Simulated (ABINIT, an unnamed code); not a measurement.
**Selenium (P3_121, 3 atoms a cell): one start, several treatments of the self-energy**

How much does the gap of Selenium (P3_121, 3 atoms a cell) depend on the approximation to the self-energy?

Main program and level: ABINIT 10.8.3; PBE and many-body steps on it, plane waves.

**Experimental background.**

- Gap 1.68 eV: quasiparticle gap from dI/dV; STS; 78 K; film (ultrathin trigonal Se film on Te film) (“Selenium / Tellurium Two-Dimensional Structures: from Isovalent Se Dopants in Te to Atomically Thin Se Films”, 2023, arxiv:2307.02723).

- Gap 1.95 ± 0.04 eV: optical gap from Tauc plot, consistent with EQE derivative; UV-vis absorption; film (evaporated film annealed at 200 C for 2 min) (“Ultrathin high band gap solar cells with improved efficiencies from the world’s oldest photovoltaic material”, 2017, pmc:5613033).

## (1) The structure

The structure is trigonal, space group P3_121 (No. 152). Conventional cell: a = 4.366 Å, b = 4.366 Å, c = 4.954 Å, α = 90.00°, β = 90.00°, γ = 120.00°. Nearest to Se lie 2 Se at 2.37 Å.

The cell and positions come from the Crystallography Open Database and are kept as given unless a step says otherwise.

## (2) Empty states on the mesh, 3×3×4 mesh, 451 bands

This step: ABINIT 10.8.3; DFT, PBE, plane waves, norm-conserving pseudopotentials.

The sums over transitions need many empty states on a uniform mesh; this step solves for them.

File run.abi:

```
acell 3*1.0 Angstrom
rprim 
  4.366199999998 0.000000000000 0.000000000000
  -2.183099999999 3.781240118002 0.000000000000
  0.000000000000 0.000000000000 4.953600000000
ntypat 1
znucl 34
natom 3
typat 1 1 1
xred 
  0.225400000000 0.000000000000 0.333333333333
  0.000000000000 0.225400000000 0.666666666667
  0.774600000000 0.774600000000 -0.000000000000
pp_dirpath "pseudos"
pseudos "Se.upf"
ecut 48
ngkpt 3 3 4
nshiftk 1
shiftk 0 0 0
kptopt 1
chksymbreak 0
iscf -2
irdden 1
istwfk *1
nband 451
nbdbuf 40
tolwfr 1e-09
nstep 60
prtvol 0
indata_prefix "in"
outdata_prefix "out"
tmpdata_prefix "tmp"
```

On the command line:

```bash
OMP_NUM_THREADS=1 mpirun -n 10 abinit run.abi > log
```

Numbers of over 12 decimals in the logs are rounded to 6 here.

The log of the run:

```text
.Version 10.8.3 of ABINIT. v10.8.2 released Aug 2026.

 Symmetries : space group P3_1 2 1 (#152); Bravais hP (primitive hexag.)
[... echo of the input left out ...]
== DATASET  1 ==================================================================
-   mpi_nproc: 10, omp_nthreads: 1 (-1 if OMP is not activated)

--- !DatasetInfo
iteration_state: {dtset: 1, }
dimensions: {natom: 3, nkpt: 10, mband: 451, nsppol: 1, nspinor: 1, nspden: 1, mpw: 8799, }
cutoff_energies: {ecut:  48.0, pawecutdg:  -1.0, }
[...]
5.95050    5.95050    5.96014    5.96015    5.96723    5.97378    5.99829    6.00776
   6.00780    6.01144    6.01153    6.02732    6.02743    6.06064    6.07472    6.10590
   6.11095    6.11700    6.12356
 prteigrs : prtvol=0 or 1, do not print more k-points.

== END DATASET(S) ==============================================================
================================================================================

 -outvars: echo values of variables after computation  --------
            nband         451
             nkpt          10
          spgroup         152
 [... the other variables as echoed above ...]

 Calculation completed.
```

Run time: 5 min. Hardware: 10 MPI ranks of Arm Neoverse V1, shared host; peak memory 1.5 GiB; 50 min of CPU time.

This step gave:

| Property | Result |
| --- | --- |
| gap | 1.261 eV |
| k of the valence top | 0.3333, 0.3333, 0.5 |
| k of the conduction bottom | 0.3333, 0.3333, 0.5 |
| least direct gap | 1.261 eV |
| k points computed | 10 |
| lowest point of the top converged band, above the valence top | 150.0482 eV |

On this mesh the gap is 1.261 eV.

The density comes from a self-consistent run that is not shown.

## (3) Screening, 3×3×4 mesh, 189 bands, screening to 141.5 eV

The RPA dielectric matrix is built and inverted for each q.

This step: RPA screening on PBE, plane waves, norm-conserving pseudopotentials.

Edit run.abi of step 2 so:

```diff
@@ -21,10 +21,11 @@
 chksymbreak 0
-iscf -2
-irdden 1
 istwfk *1
-nband 451
-nbdbuf 40
-tolwfr 1e-09
-nstep 60
-prtvol 0
+occopt 1
+irdwfk 1
+optdriver 3
+nband 189
+ecuteps 5.2
+inclvkb 2
+awtr 1
+symchi 1
 indata_prefix "in"
```

On the command line:

```bash
OMP_NUM_THREADS=1 mpirun -n 16 abinit run.abi > log
```

The log of the run:

```text
.Version 10.8.3 of ABINIT. v10.8.2 released Aug 2026.

 Symmetries : space group P3_1 2 1 (#152); Bravais hP (primitive hexag.)
[... echo of the input left out ...]
== DATASET  1 ==================================================================
-   mpi_nproc: 16, omp_nthreads: 1 (-1 if OMP is not activated)

--- !DatasetInfo
iteration_state: {dtset: 1, }
dimensions: {natom: 3, nkpt: 10, mband: 189, nsppol: 1, nspinor: 1, nspden: 1, mpw: 8799, }
cutoff_energies: {ecut:  48.0, pawecutdg:  -1.0, }
electrons: {nelect:   7.20000000E+01, charge:   0.00000000E+00, occopt:   1.00000000E+00, tsmear:   1.00000000E-02, }

 SCREENING: Calculation of the susceptibility and dielectric matrices

 Based on a program developped by R.W. Godby, V. Olevano, G. Onida, and L. Reining.
 Incorporated in ABINIT by V. Olevano, G.-M. Rignanese, and M. Torrent.
.Using double precision arithmetic ; gwpc =  8

[... cell and pseudopotentials left out ...]
--------------------------------------------------------------------------------

 ==== K-mesh for the wavefunctions ====
 Number of points in the irreducible wedge :    10
[... list of points left out ...]
 Together with  6 symmetry operations and time-reversal symmetry
 yields    36 points in the full Brillouin Zone.

 ==== Q-mesh for the screening function ====
 Number of points in the irreducible wedge :    10
[... list of points left out ...]
 Together with  6 symmetry operations and time-reversal symmetry
 yields    36 points in the full Brillouin Zone.

 setmesh: FFT mesh size selected  =    32x   32x   45
          total number of points  =        46080

 vcoul_init : cutoff-mode = AUXILIARY_FUNCTION
 q-points for optical limit:   1
     1)      0.000010    0.000020    0.000030

- screening: taking advantage of time-reversal symmetry
- Maximum band index for partially occupied states nbvw = 36
- Remaining bands to be divided among processors   nbcw = 153
- Number of bands treated by each node ~9

 Number of electrons calculated from density =   72.0000; Expected =   72.0000
 average of density, n =  0.130460
 r_s =    1.2231
 omega_plasma =   34.8413 [eV]

 calculating chi0 at frequencies [eV] :
  1    0.000000E+00    0.000000E+00
  2    0.000000E+00    3.484128E+01

--------------------------------------------------------------------------------
  q-point number  1        q = ( 0.000000, 0.000000, 0.000000) [r.l.u.]
--------------------------------------------------------------------------------
[... chi0 elements left out ...]
 For q-point:  0.000010 0.000020 0.000030
  dielectric constant =  12.3956
  dielectric constant without local fields =  14.3002

  Average fulfillment of the sum rule on Im[epsilon] for q-point    1 :     36.27  [%]
[... wings left out ...]
  q-point number  2        q = ( 0.333333, 0.000000, 0.000000) [r.l.u.]
--------------------------------------------------------------------------------
[... chi0 elements left out ...]
  Average fulfillment of the sum rule on Im[epsilon] for q-point    2 :     38.88  [%]

 [... 8 further q-points ...]
```

Wall time 1.7 min (16 MPI ranks); peak memory 7.7 GiB; 28 min of CPU time.

Numbers from this step:

- ε∞ with local fields, on this mesh, along the program's q direction: 12.40
- the same without local fields: 14.30
- plasma frequency: 34.84 eV
- plane waves in the screening matrix: 315

Local fields lower ε∞ by 13 %. On a Γ-centred mesh this coarse the value itself is usually too large, while a short band sum pulls it down.

## (4) G0W0, Godby-Needs plasmon pole

The self-energy is evaluated for the states that the input lists, and the levels follow from it, in one-shot runs by the linearised quasiparticle equation.

This step: G0W0 on PBE, plane waves, norm-conserving pseudopotentials.

Edit run.abi of step 3 so:

```diff
@@ -24,8 +24,17 @@
 irdwfk 1
-optdriver 3
+optdriver 4
 nband 189
+gwcalctyp 0
+ecutsigx 48
+symsigma 1
+nkptgw 2
+kptgw 
+  0.3333333333 0.3333333333 0.5000000000
+  0.0000000000 0.0000000000 0.0000000000
+bdgw 
+  35 39
+  34 38
 ecuteps 5.2
-inclvkb 2
-awtr 1
-symchi 1
+irdscr 1
+ppmodel 1
 indata_prefix "in"
```

The log of the run:

```text
.Version 10.8.3 of ABINIT. v10.8.2 released Aug 2026.

 Symmetries : space group P3_1 2 1 (#152); Bravais hP (primitive hexag.)
[... echo of the input left out ...]
== DATASET  1 ==================================================================
-   mpi_nproc: 16, omp_nthreads: 1 (-1 if OMP is not activated)

--- !DatasetInfo
iteration_state: {dtset: 1, }
dimensions: {natom: 3, nkpt: 10, mband: 189, nsppol: 1, nspinor: 1, nspden: 1, mpw: 8799, }
cutoff_energies: {ecut:  48.0, pawecutdg:  -1.0, }
electrons: {nelect:   7.20000000E+01, charge:   0.00000000E+00, occopt:   1.00000000E+00, tsmear:   1.00000000E-02, }

 SIGMA: Calculation of the GW corrections

 Based on a program developped by R.W. Godby, V. Olevano, G. Onida, and L. Reining.
 Incorporated in ABINIT by V. Olevano, G.-M. Rignanese, and M. Torrent.
.Using double precision arithmetic ; gwpc =  8

[... cell and pseudopotentials left out ...]
--------------------------------------------------------------------------------

 ==== K-mesh for the wavefunctions ====
 Number of points in the irreducible wedge :    10
[... list of points left out ...]
 Together with  6 symmetry operations and time-reversal symmetry
 yields    36 points in the full Brillouin Zone.

 ==== Q-mesh for screening function ====
 Number of points in the irreducible wedge :    10
[... list of points left out ...]
 Together with  6 symmetry operations and time-reversal symmetry
 yields    36 points in the full Brillouin Zone.

 vcoul_init : cutoff-mode = AUXILIARY_FUNCTION
 q-points for optical limit:   1
     1)      0.000010    0.000020    0.000030
 setmesh: FFT mesh size selected  =    45x   45x   60
          total number of points  =       121500

 Number of electrons calculated from density =   72.0000; Expected =   72.0000
 average of density, n =  0.130460
 r_s =    1.2231
 omega_plasma =   34.8413 [eV]

 === KS Band Gaps ===
  >>>> For spin  1
   Minimum direct gap =   1.2613 [eV], located at k-point      :   0.3333  0.3333  0.5000
   Fundamental gap    =   1.2613 [eV], Top of valence bands at :   0.3333  0.3333  0.5000
                                       Bottom of conduction at :   0.3333  0.3333  0.5000
 SIGMA fundamental parameters:
 PLASMON POLE MODEL  1
 number of plane-waves for SigmaX                 8795
 number of plane-waves for SigmaC and W            315
 number of plane-waves for wavefunctions          8795
 number of bands                                   189
 number of independent spin polarizations            1
 number of spinorial components                      1
 number of k-points in IBZ                          10
 number of q-points in IBZ                          10
 number of symmetry operations                       6
 number of k-points in BZ                           36
 number of q-points in BZ                           36
 number of frequencies for dSigma/dE                 9
 frequency step for dSigma/dE [eV]                0.25
 number of omega for Sigma on real axis              0
 max omega for Sigma on real axis  [eV]           0.00
 zcut for avoiding poles [eV]                     0.10

 EPSILON^-1 parameters (SCR file):
 dimension of the eps^-1 matrix on file            315
 dimension of the eps^-1 matrix used               315
 number of plane-waves for wavefunctions          8795
 number of bands                                   189
 number of q-points in IBZ                          10
 number of frequencies                               2
 number of real frequencies                          1
 number of imag frequencies                          1

 matrix elements of self-energy operator (all in [eV])

 Perturbative Calculation

--- !SelfEnergy_ee
iteration_state: {dtset: 1, }
kpoint     : [   0.333,    0.333,    0.500, ]
spin       : 1
KS_gap     :    1.261
QP_gap     :    1.933
Delta_QP_KS:    0.672
data: !SigmaeeData |
     Band     E0 <VxcDFT>   SigX SigC(E0)      Z dSigC/dE  Sig(E)    E-E0       E
       35   4.066 -14.645 -16.399   1.367   0.785  -0.274 -14.949  -0.304   3.762
       36   4.066 -14.645 -16.399   1.367   0.785  -0.274 -14.949  -0.304   3.762
       37   5.327 -14.118 -10.310  -3.343   0.792  -0.263 -13.750   0.368   5.695
       38   7.003 -14.216  -9.793  -3.789   0.786  -0.272 -13.718   0.498   7.501
       39   7.003 -14.216  -9.793  -3.789   0.786  -0.272 -13.718   0.498   7.501

--- !SelfEnergy_ee
iteration_state: {dtset: 1, }
kpoint     : [   0.000,    0.000,    0.000, ]
spin       : 1
KS_gap     :    2.305
QP_gap     :    3.144
Delta_QP_KS:    0.839
data: !SigmaeeData |
     Band     E0 <VxcDFT>   SigX SigC(E0)      Z dSigC/dE  Sig(E)    E-E0       E
       34   2.240 -13.218 -16.259   2.408   0.771  -0.297 -13.706  -0.488   1.752
       35   2.240 -13.218 -16.259   2.408   0.771  -0.297 -13.706  -0.488   1.752
       36   3.873 -14.174 -16.657   1.975   0.779  -0.283 -14.570  -0.396   3.477
       37   6.177 -14.128  -9.811  -3.753   0.786  -0.272 -13.684   0.444   6.621
       38   6.177 -14.128  -9.811  -3.753   0.786  -0.272 -13.684   0.444   6.621

== END DATASET(S) ==============================================================
================================================================================

 -outvars: echo values of variables after computation  --------
           etotal      0.0000000000E+00
            nband         189
             nkpt          10
          spgroup         152
 [... the other variables as echoed above ...]

 Calculation completed.
```

Elapsed: 10 s, on 16 MPI ranks; peak memory 4 GiB.

This step gave:

```yaml
g0w0_gap_on_the_points_computed: 1.933 eV
starting_gap_on_the_mesh: 1.261 eV
k_of_the_valence_top: 0.3333, 0.3333, 0.5
k_of_the_conduction_bottom: 0.3333, 0.3333, 0.5
z_at_the_valence_top: 0.785
z_at_the_conduction_bottom: 0.792
least_direct_g0w0_gap_on_the_computed_points: 1.933 eV
```

The gap on the mesh goes from 1.26 eV to 1.93 eV, a correction of +0.67 eV.

## (5) G0W0, Hybertsen-Louie plasmon pole

Edit run.abi of step 4 so:

```diff
@@ -38,3 +38,3 @@
 irdscr 1
-ppmodel 1
+ppmodel 2
 indata_prefix "in"
```

The log of the run:

```text
.Version 10.8.3 of ABINIT. v10.8.2 released Aug 2026.

 Symmetries : space group P3_1 2 1 (#152); Bravais hP (primitive hexag.)
[... echo of the input left out ...]
== DATASET  1 ==================================================================
-   mpi_nproc: 16, omp_nthreads: 1 (-1 if OMP is not activated)

--- !DatasetInfo
iteration_state: {dtset: 1, }
dimensions: {natom: 3, nkpt: 10, mband: 189, nsppol: 1, nspinor: 1, nspden: 1, mpw: 8799, }
cutoff_energies: {ecut:  48.0, pawecutdg:  -1.0, }
electrons: {nelect:   7.20000000E+01, charge:   0.00000000E+00, occopt:   1.00000000E+00, tsmear:   1.00000000E-02, }

 SIGMA: Calculation of the GW corrections

 Based on a program developped by R.W. Godby, V. Olevano, G. Onida, and L. Reining.
 Incorporated in ABINIT by V. Olevano, G.-M. Rignanese, and M. Torrent.
.Using double precision arithmetic ; gwpc =  8

[... cell and pseudopotentials left out ...]
--------------------------------------------------------------------------------

 ==== K-mesh for the wavefunctions ====
 Number of points in the irreducible wedge :    10
[... list of points left out ...]
 Together with  6 symmetry operations and time-reversal symmetry
 yields    36 points in the full Brillouin Zone.

 ==== Q-mesh for screening function ====
 Number of points in the irreducible wedge :    10
[... list of points left out ...]
 Together with  6 symmetry operations and time-reversal symmetry
 yields    36 points in the full Brillouin Zone.

 vcoul_init : cutoff-mode = AUXILIARY_FUNCTION
 q-points for optical limit:   1
     1)      0.000010    0.000020    0.000030
 setmesh: FFT mesh size selected  =    45x   45x   60
          total number of points  =       121500

 Number of electrons calculated from density =   72.0000; Expected =   72.0000
[...]
number of omega for Sigma on real axis              0
 max omega for Sigma on real axis  [eV]           0.00
 zcut for avoiding poles [eV]                     0.10

 EPSILON^-1 parameters (SCR file):
 dimension of the eps^-1 matrix on file            315
 dimension of the eps^-1 matrix used               315
 number of plane-waves for wavefunctions          8795
 number of bands                                   189
 number of q-points in IBZ                          10
 number of frequencies                               2
 number of real frequencies                          1
 number of imag frequencies                          1

 matrix elements of self-energy operator (all in [eV])

 Perturbative Calculation

--- !SelfEnergy_ee
iteration_state: {dtset: 1, }
kpoint     : [   0.333,    0.333,    0.500, ]
spin       : 1
KS_gap     :    1.261
QP_gap     :    2.036
Delta_QP_KS:    0.775
data: !SigmaeeData |
     Band     E0 <VxcDFT>   SigX SigC(E0)      Z dSigC/dE  Sig(E)    E-E0       E
       35   4.066 -14.645 -16.399   0.764   0.872  -0.147 -15.509  -0.864   3.202
       36   4.066 -14.645 -16.399   0.764   0.872  -0.147 -15.509  -0.864   3.202
       37   5.327 -14.118 -10.310  -3.909   0.874  -0.145 -14.207  -0.089   5.239
[...]
--- !SelfEnergy_ee
iteration_state: {dtset: 1, }
kpoint     : [   0.000,    0.000,    0.000, ]
spin       : 1
KS_gap     :    2.305
QP_gap     :    3.336
Delta_QP_KS:    1.032
data: !SigmaeeData |
     Band     E0 <VxcDFT>   SigX SigC(E0)      Z dSigC/dE  Sig(E)    E-E0       E
[...]
37   6.177 -14.128  -9.811  -4.272   0.872  -0.146 -14.089   0.039   6.216
       38   6.177 -14.128  -9.811  -4.272   0.872  -0.146 -14.089   0.039   6.216

== END DATASET(S) ==============================================================
================================================================================

 -outvars: echo values of variables after computation  --------
           etotal      0.0000000000E+00
            nband         189
             nkpt          10
          spgroup         152
 [... the other variables as echoed above ...]

 Calculation completed.
```

It took 10 s on 16 MPI ranks; peak memory 3.8 GiB.

Numbers from this step:

```yaml
g0w0_gap_on_the_points_computed: 2.037 eV
starting_gap_on_the_mesh: 1.261 eV
k_of_the_valence_top: 0.3333, 0.3333, 0.5
k_of_the_conduction_bottom: 0.3333, 0.3333, 0.5
z_at_the_valence_top: 0.872
z_at_the_conduction_bottom: 0.874
least_direct_g0w0_gap_on_the_computed_points: 2.037 eV
```

Against G0W0 in ABINIT (3×3×4 mesh, 189 bands, screening to 141.5 eV, Godby-Needs plasmon pole), the gap moves by +0.104 eV.

(Continued in part 2 of 2.)

[Paths, hosts, dates, memory and timing lines, banners, echoed tables and standing remarks are left out of the program output.]

[Logs are printed without paths, hosts, clocks, repeated set-up lines and the standing remarks that a program may print on its own settings, such as how far it seeks lower states.]

[Runs of the session that timed out or met a known fault of the program may be left out.]

[Hosts, paths, dates, database ids (printed as entryN), source tags and the programs' standing remarks are cut or masked in the printed files.]

[G0W0 gaps are taken among the corrected bands and points alone; a level outside them can change the order at an edge.]

[Where the unnamed code stands beside ABINIT at settings called matched, ABINIT's density can come from a denser mesh and the files from another edition; pairs whose starting gaps differed by over 0.03 eV were left out, so agreement reads better than it is.]
